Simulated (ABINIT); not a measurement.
# BaS (Fm-3m): G0W0 in ABINIT against the bands in the screening

How does the gap of BaS (Fm-3m) converge in the bands in the screening?

Method: LDA and many-body steps on it, plane waves, in ABINIT 10.8.3.

Most raw output is cut from this account.

## (1) The starting structure

Symmetry: Fm-3m, No. 225, cubic system. The conventional cell has a = 6.388 Å, b = 6.388 Å, c = 6.388 Å, α = 90.00°, β = 90.00°, γ = 90.00°. Nearest to Ba lie 6 S at 3.19 Å. Nearest to S lie 6 Ba at 3.19 Å. Farther neighbours and most contacts between anions are not listed.

The cell and positions come from the Crystallography Open Database and are kept as given unless a step says otherwise. Spin-orbit coupling is left out unless a step names it.

## (2) Screening, 4×4×4 mesh, 16 bands, screening to 106.1 eV

This step: ABINIT 10.8.3; RPA screening on LDA, plane waves, norm-conserving pseudopotentials.

The RPA dielectric matrix is built and inverted for each q.

The input, run.abi:

```
acell 3*1.0 Angstrom
rprim 
  0.000000000000 3.193750000000 3.193750000000
  3.193750000000 0.000000000000 3.193750000000
  3.193750000000 3.193750000000 0.000000000000
ntypat 2
znucl 56 16
natom 2
typat 1 2
xred 
  0.000000000000 0.000000000000 0.000000000000
  0.500000000000 0.500000000000 0.500000000000
pp_dirpath "pseudos"
pseudos "Ba.upf, S.upf"
ecut 21
ngkpt 4 4 4
nshiftk 1
shiftk 0 0 0
kptopt 1
chksymbreak 0
istwfk *1
occopt 1
irdwfk 1
optdriver 3
nband 16
ecuteps 3.9
inclvkb 2
awtr 1
symchi 1
indata_prefix "in"
outdata_prefix "out"
tmpdata_prefix "tmp"
```

On the command line:

```sh
> OMP_NUM_THREADS=1 mpirun -n 4 abinit run.abi > log
```

Wall time 2.5 s (4 MPI ranks of Arm Neoverse V2, shared host); peak memory 0.1 GiB; 9.8 s of CPU time.

Numbers from this step:

```
ε∞ with local fields, on this mesh, along the program's q direction : 5.059
the same without local fields                                       : 5.810
plasma frequency                                                    : 18.40 eV
plane waves in the screening matrix                                 : 169
```

Local fields lower ε∞ by 13 %.

## (3) 16 bands

The self-energy is evaluated for the states that the input lists, and the levels follow from it, in one-shot runs by the linearised quasiparticle equation.

This step: G0W0 on LDA, plane waves, norm-conserving pseudopotentials.

Edit run.abi of step 2 so:

```diff
@@ -23,8 +23,17 @@
 irdwfk 1
-optdriver 3
-nband 16
+optdriver 4
+nband 34
+gwcalctyp 0
+ecutsigx 21
+symsigma 1
+nkptgw 2
+kptgw 
+  0.0000000000 0.0000000000 0.0000000000
+  0.5000000000 0.5000000000 0.0000000000
+bdgw 
+  6 12
+  7 10
 ecuteps 3.9
-inclvkb 2
-awtr 1
-symchi 1
+irdscr 1
+ppmodel 1
 indata_prefix "in"
```

Run time: 3.2 s. Hardware: 4 MPI ranks; peak memory 0.45 GiB.

This step gave:

| Property | Result |
| --- | --- |
| G0W0 gap on the points computed | 3.55 eV |
| starting gap on the mesh | 1.948 eV |
| k of the valence top | 0, 0, 0 |
| k of the conduction bottom | 0.5, 0.5, 0 |
| Z at the valence top | 0.774 |
| Z at the conduction bottom | 0.828 |
| least direct G0W0 gap on the computed points | 3.711 eV |

The gap on the mesh goes from 1.95 eV to 3.55 eV, a correction of +1.60 eV.

## (4) Screening, 4×4×4 mesh, 34 bands, screening to 106.1 eV

This step: RPA screening on LDA, plane waves, norm-conserving pseudopotentials.

Edit run.abi of step 3 so:

```diff
@@ -23,17 +23,8 @@
 irdwfk 1
-optdriver 4
+optdriver 3
 nband 34
-gwcalctyp 0
-ecutsigx 21
-symsigma 1
-nkptgw 2
-kptgw 
-  0.0000000000 0.0000000000 0.0000000000
-  0.5000000000 0.5000000000 0.0000000000
-bdgw 
-  6 12
-  7 10
 ecuteps 3.9
-irdscr 1
-ppmodel 1
+inclvkb 2
+awtr 1
+symchi 1
 indata_prefix "in"
```

It took 4 s on 4 MPI ranks; peak memory 0.42 GiB; 16 s of CPU time.

This step gave:

| Property | Result |
| --- | --- |
| ε∞ with local fields, on this mesh, along the program's q direction | 5.119 |
| the same without local fields | 6.017 |
| plasma frequency | 18.40 eV |
| plane waves in the screening matrix | 169 |

## (5) 34 bands

This step: G0W0 on LDA, plane waves, norm-conserving pseudopotentials.

Edit run.abi of step 4 so:

```diff
@@ -23,8 +23,17 @@
 irdwfk 1
-optdriver 3
+optdriver 4
 nband 34
+gwcalctyp 0
+ecutsigx 21
+symsigma 1
+nkptgw 2
+kptgw 
+  0.0000000000 0.0000000000 0.0000000000
+  0.5000000000 0.5000000000 0.0000000000
+bdgw 
+  6 12
+  7 10
 ecuteps 3.9
-inclvkb 2
-awtr 1
-symchi 1
+irdscr 1
+ppmodel 1
 indata_prefix "in"
```

Run time: 3.2 s. Hardware: 4 MPI ranks; peak memory 0.45 GiB; 12 s of CPU time.

Numbers from this step:

| Property | Result |
| --- | --- |
| G0W0 gap on the points computed | 3.365 eV |
| starting gap on the mesh | 1.948 eV |
| k of the valence top | 0, 0, 0 |
| k of the conduction bottom | 0.5, 0.5, 0 |
| Z at the valence top | 0.769 |
| Z at the conduction bottom | 0.827 |
| least direct G0W0 gap on the computed points | 3.514 eV |

Against the run before, the gap moves by −0.185 eV.

## (6) Screening, 4×4×4 mesh, 69 bands, screening to 106.1 eV

This step: RPA screening on LDA, plane waves, norm-conserving pseudopotentials.

Edit run.abi of step 5 so:

```diff
@@ -23,17 +23,8 @@
 irdwfk 1
-optdriver 4
-nband 34
-gwcalctyp 0
-ecutsigx 21
-symsigma 1
-nkptgw 2
-kptgw 
-  0.0000000000 0.0000000000 0.0000000000
-  0.5000000000 0.5000000000 0.0000000000
-bdgw 
-  6 12
-  7 10
+optdriver 3
+nband 69
 ecuteps 3.9
-irdscr 1
-ppmodel 1
+inclvkb 2
+awtr 1
+symchi 1
 indata_prefix "in"
```

Run time: 6.7 s. Hardware: 4 MPI ranks; peak memory 0.5 GiB; 26 s of CPU time.

This step gave:

- ε∞ with local fields, on this mesh, along the program's q direction: 5.133
- the same without local fields: 6.023
- plasma frequency: 18.40 eV
- plane waves in the screening matrix: 169

## (7) 69 bands

This step: G0W0 on LDA, plane waves, norm-conserving pseudopotentials.

Edit run.abi of step 6 so:

```diff
@@ -23,8 +23,17 @@
 irdwfk 1
-optdriver 3
-nband 69
+optdriver 4
+nband 34
+gwcalctyp 0
+ecutsigx 21
+symsigma 1
+nkptgw 2
+kptgw 
+  0.0000000000 0.0000000000 0.0000000000
+  0.5000000000 0.5000000000 0.0000000000
+bdgw 
+  6 12
+  7 10
 ecuteps 3.9
-inclvkb 2
-awtr 1
-symchi 1
+irdscr 1
+ppmodel 1
 indata_prefix "in"
```

Run time: 3.2 s. Hardware: 4 MPI ranks; peak memory 0.45 GiB; 12 s of CPU time.

This step gave:

| Property | Result |
| --- | --- |
| G0W0 gap on the points computed | 3.336 eV |
| starting gap on the mesh | 1.948 eV |
| k of the valence top | 0, 0, 0 |
| k of the conduction bottom | 0.5, 0.5, 0 |
| least direct G0W0 gap on the computed points | 3.485 eV |

Against the run before, the gap moves by −0.029 eV.

## (8) The runs together

Times are wall times on 4 MPI ranks of Arm Neoverse V2, shared host, good to a factor of about two. A run's time includes the screening step that it read.

| run | mesh | bands | screening cutoff (eV) | DFT gap (eV) | gap on the mesh (eV) | direct (eV) | ε∞ used | time |
| --- | --- | --- | --- | --- | --- | --- | --- | --- |
| 16 bands | 4×4×4 | 34 | 106.1 | 1.948 | 3.550 | 3.711 | 5.06 | 5.7 s |
| 34 bands | 4×4×4 | 34 | 106.1 | 1.948 | 3.365 | 3.514 | 5.12 | 7.2 s |
| 69 bands | 4×4×4 | 34 | 106.1 | 1.948 | 3.336 | 3.485 | 5.13 | 9.8 s |

## (9) Results

```
16 bands     : 3.550 eV
34 bands     : 3.365 eV
69 bands     : 3.336 eV
known limits : not at the basis limit; no spin-orbit coupling
```

**Reading.** The setting moved: bands in the screening. From 16 bands to 69 bands the gap moves by −0.21 eV. The last step still moves it by −0.029 eV. Bands and screening cutoff are coupled, so a series along one setting does not show full convergence. Bands and cutoff are finite, so the gap is not at the basis limit. The miss can reach some tenths of an eV and take either sign; the mesh is an error of its own. In the G0W0 runs levels were corrected at 2 k points alone, so a gap called «on the mesh» is the least over those, and an edge elsewhere would be missed. The many-body steps are scalar-relativistic: spin-orbit coupling is not in them.

[Paths, hosts, dates, memory and timing lines, banners, echoed tables and standing remarks are left out of the program output.]

[Logs are printed without paths, hosts, clocks, repeated set-up lines and the standing remarks that a program may print on its own settings, such as how far it seeks lower states.]

[Runs of the session that timed out or met a known fault of the program may be left out.]

[Hosts, paths, dates, database ids (printed as entryN), source tags and the programs' standing remarks are cut or masked in the printed files.]

[G0W0 gaps are taken among the corrected bands and points alone; a level outside them can change the order at an edge.]

[Where the unnamed code stands beside ABINIT at settings called matched, ABINIT's density can come from a denser mesh and the files from another edition; pairs whose starting gaps differed by over 0.03 eV were left out, so agreement reads better than it is.]
